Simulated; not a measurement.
**hypothetical AlCr3: which magnetic order is lowest**

Wanted: the moments of hypothetical AlCr3 and the energy of each order that was tried.

Calculated with an electronic-structure code; LDA; plane-wave spin-polarised DFT, collinear, default PAW files, relaxation of atoms and cell.

This is a report of a sequence of runs, with most program output left out.

### 1. The starting structure

The structure is cubic, space group Fm-3m (No. 225). The conventional cell has a = 5.948 Å, b = 5.948 Å, c = 5.948 Å, α = 90.00°, β = 90.00°, γ = 90.00°. Al has 8 Cr at 2.58 Å nearest. Cr has 8 Cr at 2.58 Å nearest. Nearest to Cr lie 4 Al at 2.58 Å and 4 Cr at 2.58 Å. invented: GaFe3 (Fm-3m) with Al for Ga, Cr for Fe. Farther neighbours are not listed.

### 2. Coarse relaxation

Cell and atoms are relaxed together, until forces and stress fall under their thresholds.

File input.yaml:

```yaml
crystal:
  lattice:
    - [0.0, 2.973804, 2.973804]
    - [2.973804, 0.0, 2.973804]
    - [2.973804, 2.973804, 0.0]
  atoms:
    - { symbol: Al, position: [0.0, 0.0, 0.0] }
    - { symbol: Cr, position: [0.5, 0.5, 0.5], spin: 2.5 }
    - { symbol: Cr, position: [0.75, 0.75, 0.75], spin: 2.5 }
    - { symbol: Cr, position: [0.25, 0.25, 0.25], spin: 2.5 }
magnetization:
  spin_polarized: true
kpoints:
  mp_grid: { grid: [8, 8, 8] }
hamiltonian:
  xc: lda
scf:
  occupations: { method: fermi_dirac, width: 0.1 }
  lower_state_search: "off"
relax:
  adjacent_minimum: "off"
  f_tol: 0.05
  max_steps: 40
  cell: { stress_tol: 0.5 }
```

Started as:

```console
$ dft run input.yaml --threads 2 --pin off --max-ram 5120MiB --backend cpu --events-out ev --progress --plain --runs-dir out
```

Wall time 23 s (2 threads of Arm Neoverse V1, shared host); peak memory 0.38 GiB.

Relaxation path:

| step | energy less that of the first step (eV) | largest force component (eV/Å) | pressure (GPa) | volume (Å³) |
| --- | --- | --- | --- | --- |
| 1 | 0.0000 | 0.0000 | -16.70 | 52.60 |
| 2 | -0.3377 | 0.0000 | -5.47 | 47.84 |
| 3 | -0.3738 | 0.0000 | 1.57 | 45.82 |
| 4 | -0.3746 | 0.0000 | -0.68 | 46.26 |
| 5 | -0.3750 | 0.0000 | 0.05 | 46.11 |
| 6* | -0.3726 | 0.0000 | -0.06 | 46.11 |

Relaxation steps marked * repeat the geometry before them on a plane-wave basis chosen anew for their cell, so energy and pressure can jump there.

Forces are held to the 48 operations that the run works with; a distortion that breaks them can't arise in this run.

```
conventional cell, symmetrised  before  after   change
                         a (Å)   5.948  5.692   -4.3 %
                         b (Å)   5.948  5.692   -4.3 %
                         c (Å)   5.948  5.692   -4.3 %
              volume (Å³/atom)   13.15  11.53  -12.3 %
```

The relaxed structure:

```xyz
4
Lattice="0.0000 2.8462 2.8462 2.8462 0.0000 2.8462 2.8462 2.8462 0.0000" Properties=species:S:1:pos:R:3 pbc="T T T"
Al    0.0000    0.0000    0.0000
Cr    2.8462    2.8462    2.8462
Cr    4.2693    4.2693    4.2693
Cr    1.4231    1.4231    1.4231
```

The relaxation ends with a pressure of -0.06 GPa.

### 3. Relaxing the structure

This relaxation starts from the cell in which the run before ended, with a plane-wave basis chosen for that cell.

input.yaml, the sections that differ from step 2:

```yaml
crystal:
  lattice:
    - [0.0, 2.84620507, 2.84620507]
    - [2.84620507, 0.0, 2.84620507]
    - [2.84620507, 2.84620507, 0.0]
  atoms:
    - { symbol: Al, position: [0.0, 0.0, 0.0] }
    - { symbol: Cr, position: [0.5, 0.5, 0.5], spin: 2.5 }
    - { symbol: Cr, position: [0.75, 0.75, 0.75], spin: 2.5 }
    - { symbol: Cr, position: [0.25, 0.25, 0.25], spin: 2.5 }
kpoints:
  mp_grid: { grid: [10, 10, 10] }
relax:
  adjacent_minimum: "off"
  f_tol: 0.01
  max_steps: 60
  cell: {}
# magnetization, hamiltonian, scf: as in step 2
```

Run time: 17 s. Hardware: 2 threads; peak memory 0.4 GiB.

Little changed from the start: no atom moved by 0.005 Å and no cell edge by 0.1 %.

### 4. Run 1 (ferro +++)

The first start has every moment pointing the same way.

input.yaml, the sections that differ from step 3:

```yaml
crystal:
  lattice:
    - [0.0, 2.84593009, 2.84593009]
    - [2.84593009, 0.0, 2.84593009]
    - [2.84593009, 2.84593009, 0.0]
  atoms:
    - { symbol: Al, position: [0.0, 0.0, 0.0] }
    - { symbol: Cr, position: [0.5, 0.5, 0.5], spin: 2.5 }
    - { symbol: Cr, position: [0.75, 0.75, 0.75], spin: 2.5 }
    - { symbol: Cr, position: [0.25, 0.25, 0.25], spin: 2.5 }
checkpoint:
  write: ground.run
  compress: false
  write_wavefunctions: false
  write_every: 100000
# magnetization, kpoints, hamiltonian, scf: as in step 3
# relax: removed
```

Run time: 9.6 s. Hardware: 2 threads; peak memory 0.37 GiB.

The site moment vanishes on all atoms.

The run ends non-magnetic by the rule used here (no moment over 0.15 μB; the largest is 0.000).

### 5. Start 2: ferri +−−

Opposed moments come next; the k mesh has the same density, so that energies compare.

input.yaml, the sections that differ from step 4:

```yaml
crystal:
  lattice:
    - [0.0, 2.84593009, 2.84593009]
    - [2.84593009, 0.0, 2.84593009]
    - [2.84593009, 2.84593009, 0.0]
  atoms:
    - { symbol: Al, position: [0.0, 0.0, 0.0] }
    - { symbol: Cr, position: [0.5, 0.5, 0.5], spin: 2.5 }
    - { symbol: Cr, position: [0.75, 0.75, 0.75], spin: -2.5 }
    - { symbol: Cr, position: [0.25, 0.25, 0.25], spin: -2.5 }
# magnetization, kpoints, hamiltonian, scf, checkpoint: as in step 4
```

Wall time 11 s (2 threads); peak memory 0.39 GiB.

The site moment vanishes on all atoms.

The run ends non-magnetic by the rule used here (no moment over 0.15 μB; the largest is 0.000).

### 6. Outcome

```json
{
  "lowest state found": "non-magnetic",
  "starts that kept a moment": "0 of 2"
}
```

None of the 2 starts keeps a moment, so these runs find no magnetism at this level; orders in larger cells may still exist. The runs' energies spread over under 0.001 meV an atom. Over both relaxations the volume changed by -12.4 %. The shortest Cr–Cr distance went from 2.58 to 2.46 Å.

**Limits.** Only free energies at a smearing of 0.1 eV are compared; with states at the Fermi level the differences shift at zero width. Only 1 distinct collinear end states were compared; further patterns, canted and longer-period orders are not in the ranking. The program's own search for lower states was off in the run that this rests on. The compound is invented; its stability against other structures was not tested.

[Logs and program files are shortened in this print: banners, set-up blocks, solver, clock and traceback lines can be left out without a mark of their own.]

[Logs are printed without paths, hosts, clocks, repeated set-up lines and the standing remarks that a program may print on its own settings, such as how far it seeks lower states.]

[Hosts, paths, dates, database ids (printed as entryN), source tags and the programs' standing remarks are cut or masked in the printed files.]

[Where a cell is said to come from a database of computed structures, the database is the Materials Project.]
